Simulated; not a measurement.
## Dielectric function and optical constants of Bi2Se3 (Paraguanajuatite)

Wanted: where Bi2Se3 (Paraguanajuatite) starts to absorb, how strongly, and its refractive index.

Calculated with an electronic-structure code; DFT, PBE, plane-wave PAW, default files, scalar-relativistic, independent-particle optical response without local fields.

The experiments to compare with:

“Pressure-induced phase transition in Bi2Se3 at 3 GPa: electronic topological transition or not?” (2016, arxiv:1602.05854) quotes from earlier work for Bi2Se3, rhombohedral alpha (bulk crystal): band gap (bulk band gap, quoted from earlier experiment) about 0.35 eV [literature value quoted in passing; method, temperature and doping not given].

**1. The structure**

The structure is trigonal, space group R-3m (No. 166). The conventional cell has a = 4.143 Å, b = 4.143 Å, c = 28.636 Å, α = 90.00°, β = 90.00°, γ = 120.00°. Nearest to Bi lie 6 Se at 2.85 to 3.07 Å. Nearest to Se lie 3 Bi at 2.85 Å. Nearest to Se lie 6 Bi at 3.07 Å. Farther neighbours and most contacts between anions are not listed.

Coordinates:

```cif
data_structure
_symmetry_space_group_name_H-M 'P 1'
_symmetry_Int_Tables_number 1
_cell_length_a 9.8405
_cell_length_b 9.8405
_cell_length_c 9.8405
_cell_angle_alpha 24.304
_cell_angle_beta 24.304
_cell_angle_gamma 24.304
_cell_volume 141.89
loop_
_atom_site_label
_atom_site_type_symbol
_atom_site_fract_x
_atom_site_fract_y
_atom_site_fract_z
_atom_site_occupancy
Bi1 Bi 0.59920 0.59920 0.59920 1
Bi2 Bi 0.40080 0.40080 0.40080 1
Se3 Se 0.78830 0.78830 0.78830 1
Se4 Se 0.21170 0.21170 0.21170 1
Se5 Se 0.00000 0.00000 0.00000 1
```

**2. Ground state and bands**

The self-consistent density comes first; it also tells whether there is a gap, which decides the occupations and the need for a Drude term.

This step: DFT, PBE, plane-wave PAW, default files, scalar-relativistic, ground state.

input.yaml

```yaml
crystal:
  lattice:
    - [2.0715, 1.1959810826, 9.5453333333]
    - [-2.0715, 1.1959810826, 9.5453333333]
    - [0.0, -2.3919621653, 9.5453333333]
  atoms:
    - { symbol: Bi, position: [0.5992, 0.5992, 0.5992] }
    - { symbol: Bi, position: [0.4008, 0.4008, 0.4008] }
    - { symbol: Se, position: [0.7883, 0.7883, 0.7883] }
    - { symbol: Se, position: [0.2117, 0.2117, 0.2117] }
    - { symbol: Se, position: [0.0, 0.0, 0.0] }
kpoints:
  mp_grid: { grid: [6, 6, 6] }
  band_path:
    path:
      - [[0.0, 0.0, 0.0], [0.5, 0.0, 0.0], [0.5, 0.17713253, -0.17713253]]
      - [[0.82286747, 0.5, 0.17713253], [0.5, 0.5, 0.5], [0.0, 0.0, 0.0], [0.33856627, 0.0, -0.33856627]]
      - [[0.66143373, 0.33856627, 0.0], [0.5, 0.5, 0.0], [0.66143373, 0.66143373, 0.17713253], [0.5, 0.5, 0.5]]
      - [[0.5, 0.0, 0.0], [0.82286747, 0.33856627, 0.33856627]]
    npoints: 6
scf:
  occupations: { method: fermi_dirac, width: 0.05 }
  n_extra_bands: 9
hamiltonian:
  xc: pbe
  pseudopotentials: { kind: paw }
output:
  forces: true
  stress: true
  populations: true
  write_bands: true
  write_density: true
  write_potential: true
  elf: true
  volumetric_format: npy
```

Launch:

```console
dft run input.yaml --threads 4 --pin off --max-ram 8192MiB --backend cpu --events-out ev --progress --plain --runs-dir out
```

Numbers of over 12 decimals in the logs are rounded to 6 here.

Output:

```text
basis.fft_grid_basis auto: the FFT boxes are laid along the combinations [[1, -1, 0], [0, 1, 0], [0, -1, 1]] of the cell's own vectors, 4.143, 9.840 and 4.143 Å long. The dense box has 30×72×30 points. Along the cell's own vectors, as sized, it would have 72×72×72, 5.76 times as many. Of the 12 symmetry operations that the crystal satisfies within crystal.symmetry.tolerance (time reversal apart; of a slab, those that [...]
scf.n_extra_bands = 9 over 39 filled bands (N_el = 78.0): the run solves 48 bands
Engine: dft, aarch64-unknown-linux-gnu
Pseudopotentials: kind: paw
Pseudopotential: Bi, paw, valence charge 15, recommended cutoff 420 eV (normal), Bi.paw
Pseudopotential: Se, paw, valence charge 16, recommended cutoff 420 eV (normal), Se.paw
Functional definition: PBE
  parameter kappa = 0.804
  parameter beta = 0.066725
  exchange = pbe_x(kappa = kappa, mu = beta*pi^2/3)
  correlation = pbe_c(beta = beta)
Crystal: 5 atoms, lattice volume = 141.890 Å³
Basis set: ecut = 420 eV, 2743 PW (Γ), FFT grids on a1−a2, a2, −a2+a3, exchange–correlation on 60×144×60 points (8 copies of the dense FFT grid, shifted against one another)
Bands: 48, of which v1, the nominal top of the filled ones, is band 39 counted from 1 (38 counted from 0)
Symmetry: 12 space group operations
Space group: R-3m (ITA 166), of the structure as read, at distance tolerance 5.2e-5 Å
k-points: 32 of 216
Non-local potential: Bi, projectors of the file, l = 0: 2, l = 1: 2, l = 2: 2, l = 3: 2
Non-local potential: Se, projectors of the file, l = 0: 2, l = 1: 2, l = 2: 3, l = 3: 1
PAW form: soft (Blöchl's): semilocal exchange-correlation on the pseudo side does not see the compensation charge
PAW one-centre angular grid: Bi, 590 points (default); XC on 64 Gauss nodes
PAW one-centre angular grid: Se, 590 points (default); XC on 64 Gauss nodes
Initial density: superposition of atomic densities (neutral atoms: chi_scale 0, normalization atom), corrected by the library's trained network
Initial wavefunctions: pseudopotential atomic-orbital guess
Functional: x = pbe(κ = 0.804, μ = 0.219515), c = pbe(β = 0.066725)
SCF iter   1: F=—  HF=-41202.216438 eV  |F-HF|=—  |Δ(HF+E_count)|=         —  Δρ=1.35e-3  dr2=4.31e-3  ethr=1.77e-3  ⟨swp⟩=8.0  Hψ=6254  notcnv=0  defer=20
preconditioner: auto → Resta (q_TF=auto, 2.469 Å⁻¹)  ε∞=3.8  [insulator: Δε(μ)=0.207 eV  Ē_g=9.779 eV  σ=0.050 eV  W_gap=0.78  n_scr=36 (ndim 8)  ℏωp=16.5 eV  f_vac=0.033  D(μ)=0.04/eV (n_scr^D=0)  ε∞_Penn≈3.8]
SCF iter   2: F=—  HF=-41202.214557 eV  |F-HF|=—  |Δ(HF+E_count)|=   1.88e-3  Δρ=6.47e-4  dr2=6.56e-4  ethr=5.53e-6  ⟨swp⟩=2.1  Hψ=2664  notcnv=0  defer=40
SCF iter   3: F=—  HF=-41202.214675 eV  |F-HF|=—  |Δ(HF+E_count)|=   1.18e-4  Δρ=3.22e-4  dr2=1.86e-4  ethr=8.41e-7  ⟨swp⟩=2.6  Hψ=2259  notcnv=0  defer=40
SCF iter   4: F=—  HF=-41202.214777 eV  |F-HF|=—  |Δ(HF+E_count)|=   1.01e-4  Δρ=1.13e-4  dr2=3.48e-5  ethr=2.39e-7  ⟨swp⟩=2.2  Hψ=2139  notcnv=0  defer=40
SCF iter   5: F=—  HF=-41202.214773 eV  |F-HF|=—  |Δ(HF+E_count)|=   3.71e-6  Δρ=4.49e-5  dr2=3.41e-6  ethr=4.46e-8  ⟨swp⟩=2.6  Hψ=2404  notcnv=0  defer=40
SCF iter   6: F=—  HF=-41202.214777 eV  |F-HF|=—  |Δ(HF+E_count)|=   3.91e-6  Δρ=1.37e-5  dr2=4.46e-7  ethr=4.37e-9  ⟨swp⟩=2.0  Hψ=2712  notcnv=0  defer=40
SCF iter   7: F=-41202.214777 eV  HF=-41202.214777 eV  |F-HF|=5.48e-8  |Δ(HF+E_count)|=   2.93e-7  Δρ=6.18e-6  dr2=5.42e-8  ethr=1.28e-10  ⟨swp⟩=14.9  Hψ=13397  notcnv=0
SCF 1 converged in 7 iterations: F = -41202.214777 eV  dr2 = 5.42e-8
  Residual-converged pass: ⟨swp⟩=1.0  Hψ=1664  notcnv=0  max |occ|·‖R‖ = 6.9e-9 eV (tolerance 1.0e-8 eV)  dr2=5.42e-8  dr2_onsite=1.84e-8  max |Δocc| = 1.1e-10
  greatest PAW one-centre occupation: 1.000 electrons in one spin orbital (limit 2), on the Se atom at site 3 (counted from 0), in its partial waves of l = 2
NSCF: frozen V_eff on 58 k-points
SCF converged after 7 iterations
Free energy (F): -41202.214777 eV
Harris-Foulkes:  -41202.214777 eV  (|F-HF|=5.48e-8)
Internal energy: -41202.214411 eV  (E = F + TS)
E sigma→0 (E₀):  -41202.214594 eV
Entropy (-TS):   -0.000366 eV (-0.073 meV/atom)
Fermi energy:    9.187955 eV
--- Per-component energies (eV) ---
  E_band       = -1339.074824
  E_kinetic    = 957.903663
  E_local      = -10358.443959  (includes V_loc(G=0)·N_el)
  E_nonlocal   = -663.308825
  E_hartree    = 4612.147793
  E_xc         = -617.048247
  E_vxc        = -584.939944  (∫ρ·V_xc dr)
  E_paw        = -27059.085612  (= ΣΔE_a)
  E_vpaw       = 85.418135  (= ΣTr[D̂ρ^β])
  E_aug_tail   = -0.002644  (compensation charges beyond the density's cutoff)
  E_ewald      = -8074.376580
  E_smearing   = -0.000366  (= −TS)
  E_closure    = 0.000000  (closes the sum)
  Σ components = -41202.214777   (vs F -41202.214777, Δ=0.00e0)
--- Forces (eV/Å), atoms counted from 1 ---
  atom   1  Bi     0.00000000    -0.00000000     0.18145153
  atom   2  Bi     0.00000000     0.00000000    -0.18145153
  atom   3  Se     0.00000000    -0.00000000     0.17612367
  atom   4  Se     0.00000000     0.00000000    -0.17612367
  atom   5  Se     0.00000000    -0.00000000     0.00000000
  max |Σ_I F_I| component: 2.78e-17 eV/Å
--- Stress (GPa, compression-positive) ---
        2.509653       0.000000       0.000000
        0.000000       2.509653      -0.000000
        0.000000      -0.000000       2.552730
  P = ⅓ Tr σ = 2.5240 GPa (25.240 kbar)
--- Band table (eV; the first three rows and the last of 32) ---
  k-point 0: bands = [... 35 lower, 7.2056, 7.8639, 7.8639, 9.0769, 9.2979, 10.4746, 10.4746, 11.2060, ... 5 higher]
  k-point 1: bands = [... 35 lower, 7.7644, 7.7818, 7.9865, 8.3987, 10.4343, 10.8544, 11.1552, 11.2794, ... 5 higher]
  k-point 2: bands = [... 35 lower, 6.6719, 7.6131, 7.8444, 8.5136, 10.1080, 11.1524, 11.4322, 12.1230, ... 5 higher]
  k-point 31: bands = [... 35 lower, 7.5399, 7.6952, 7.6952, 8.6245, 9.7106, 10.7820, 10.7820, 11.1388, ... 5 higher]
--- Löwdin populations: 5 sites ---
  site symbol       q [e]
     0     Bi     14.3496
     1     Bi     14.3496
     2     Se     16.3094
     3     Se     16.3094
     4     Se     16.4996
  spilling = 0.002341 (of n_electrons = 78.000000)
```

Wall time 5.5 s (4 threads of Arm Neoverse V2, shared host); peak memory 0.6 GiB.

In the SCF lines HF is the Harris–Foulkes energy and dr2 the Hartree energy of the density residual, in eV; the loop may stop once dr2 is under the threshold and the program's other checks hold. Hψ counts applications of the Hamiltonian.

Read-outs, printed or worked out from the files:

```
free energy                  : -41202.2148 eV
Fermi energy                 : 9.188 eV
gap by band count            : 0.2210 eV
electrons                    : 78
symmetry operations          : 12
pressure                     : 2.524 GPa
volume                       : 141.9 Å³
gap on the path              : 0.2210 eV
least direct gap on the path : 0.2210 eV
```

There is a gap, 0.22 eV on the path, so no carriers' term is needed. The cell is left with a pressure of 2.5 GPa and forces up to 0.18 eV/Å, as it stands unrelaxed at this level.

Electronic bands along the path, in eV, zero at the Fermi level; v1 is the highest filled band, c1 the lowest empty one:

| point | v4 | v3 | v2 | v1 | c1 | c2 | c3 | c4 |
| --- | --- | --- | --- | --- | --- | --- | --- | --- |
| Γ | -1.98 | -1.32 | -1.32 | -0.11 | 0.11 | 1.29 | 1.29 | 2.02 |
| halfway | -1.95 | -1.36 | -1.26 | -0.64 | 1.10 | 1.84 | 2.08 | 2.66 |
| L | -3.11 | -2.26 | -1.35 | -0.67 | 0.73 | 1.81 | 2.86 | 3.04 |
| halfway | -2.53 | -2.25 | -1.79 | -1.40 | 2.14 | 2.44 | 3.07 | 3.17 |
| B1 | -2.76 | -2.00 | -1.18 | -0.81 | 1.55 | 2.13 | 2.75 | 3.68 |
| jump to B | -2.76 | -2.00 | -1.18 | -0.81 | 1.55 | 2.13 | 2.75 | 3.68 |
| halfway | -1.85 | -1.81 | -1.26 | -1.10 | 1.75 | 2.18 | 2.33 | 2.55 |
| Z | -1.65 | -1.49 | -1.49 | -0.56 | 0.52 | 1.59 | 1.59 | 1.95 |
| halfway | -1.85 | -1.40 | -1.40 | -0.38 | 0.37 | 1.42 | 1.42 | 1.99 |
| Γ | -1.98 | -1.32 | -1.32 | -0.11 | 0.11 | 1.29 | 1.29 | 2.02 |
| halfway | -2.70 | -1.23 | -0.79 | -0.72 | 1.22 | 1.56 | 2.04 | 3.05 |
| X | -3.11 | -1.86 | -1.33 | -0.80 | 1.55 | 2.41 | 2.49 | 3.92 |
| jump to Q | -3.11 | -1.86 | -1.33 | -0.80 | 1.55 | 2.41 | 2.49 | 3.92 |
| halfway | -3.21 | -1.36 | -0.89 | -0.66 | 1.21 | 1.46 | 2.05 | 3.76 |
| F | -2.00 | -1.99 | -1.75 | -1.11 | 1.23 | 1.85 | 2.48 | 2.88 |
| halfway | -2.26 | -1.73 | -1.72 | -1.16 | 1.24 | 1.86 | 2.41 | 2.87 |
| P1 | -2.51 | -1.63 | -1.51 | -1.24 | 1.20 | 1.93 | 2.25 | 2.87 |
| halfway | -2.23 | -1.58 | -1.31 | -0.53 | 0.94 | 1.81 | 2.40 | 2.72 |
| Z | -1.65 | -1.49 | -1.49 | -0.56 | 0.52 | 1.59 | 1.59 | 1.95 |
| jump to L | -3.11 | -2.26 | -1.35 | -0.67 | 0.73 | 1.81 | 2.86 | 3.04 |
| halfway | -2.92 | -1.91 | -1.44 | -0.91 | 0.94 | 1.94 | 2.48 | 2.92 |
| P | -2.51 | -1.63 | -1.51 | -1.24 | 1.20 | 1.93 | 2.25 | 2.87 |

Valence density in the ac plane of the conventional cell at fractional y = 0.333, with atoms of Bi and Se within 0.2 Å of it. It is the smooth field of the valence electrons, not physical close to the nuclei.

Values in e/Å³, 24 rows by 14 columns, each cell a mean:
```
 0  0  0  0  0  0  0  0  0  1  1  0  0  0
 0  0  0  0  0  0  1  3  5  6  5  3  1  0
 0  0  0  0  0  0  0  0  1  1  1  0  0  0
 0  0  0  0  0  0  0  0  0  0  0  0  0  0
 0  0  0  0  0  0  0  0  0  0  0  0  0  0
 0  0  0  0  0  0  0  1  1  2  1  1  0  0
 0  0  0  0  0  0  1  3  5  6  5  3  1  0
 0  0  0  0  0  0  0  0  0  0  0  0  0  0
 0  0  0  0  0  0  0  0  0  0  0  0  0  0
 0  0  0  0  0  0  0  0  0  0  0  0  0  0
 0  0  0  0  0  0  1  2  8 15 10  2  1  0
 0  0  0  0  0  0  0  1  3  5  3  1  0  0
 0  0  0  0  0  0  0  0  0  0  0  0  0  0
 0  0  0  0  0  0  0  0  0  0  0  0  0  0
 0  0  0  0  0  0  0  0  0  0  0  0  0  0
 0  0  0  0  0  0  0  1  6 13  8  2  1  0
 0  0  0  0  0  0  0  1  4  8  5  1  0  0
 0  0  0  0  0  0  0  0  0  0  0  0  0  0
 0  0  0  0  0  0  0  0  0  0  0  0  0  0
 0  0  0  0  0  0  0  0  0  0  0  0  0  0
 0  0  0  0  0  0  0  1  5 10  6  2  0  0
 0  0  0  0  0  0  0  1  5 11  7  2  1  0
 0  0  0  0  0  0  0  0  0  0  0  0  0  0
 0  0  0  0  0  0  0  0  0  0  0  0  0  0
```

ELF in the ac plane of the conventional cell at fractional y = 0.333, with atoms of Bi and Se within 0.2 Å of it. It is the smooth field of the valence electrons, not physical close to the nuclei.

Ten even steps from '_' (0.02) to '@' (0.75), each cell a mean:
```
==******++------------------
::......::==++==::::::==++==
**######**++--------------==
--==++====::..__________..::
==++**++++--..__________..--
++**##**++==----------======
::......::--++==--::::==++==
++######++==--::------::::--
==++**++++--::__________..--
----==----::----======----::
++::..::==##@@@@##++**@@@@%%
::______::++%%@@@@@@@@@@%%**
++**##**++--..............::
++**##**++==::__________..--
----==----::::::------::::::
==......--**@@@@%%**##@@@@##
--::....--**%%@@%%##%%@@%%**
--======--::....::::::....::
**######**==::__________::==
==++**++==::....::--::::..::
--..____--**@@@@@@%%%%@@@@##
==::::::==**%%@@##**##%%@@##
----==----::::::------::::::
++**##**++==::__________..--
```

[end of part 1 of 2]

[Logs are printed without paths, hosts, clocks, repeated set-up lines and the standing remarks that a program may print on its own settings, such as how far it seeks lower states.]

[Hosts, paths, dates, database ids (printed as entryN), source tags and the programs' standing remarks are cut or masked in the printed files.]
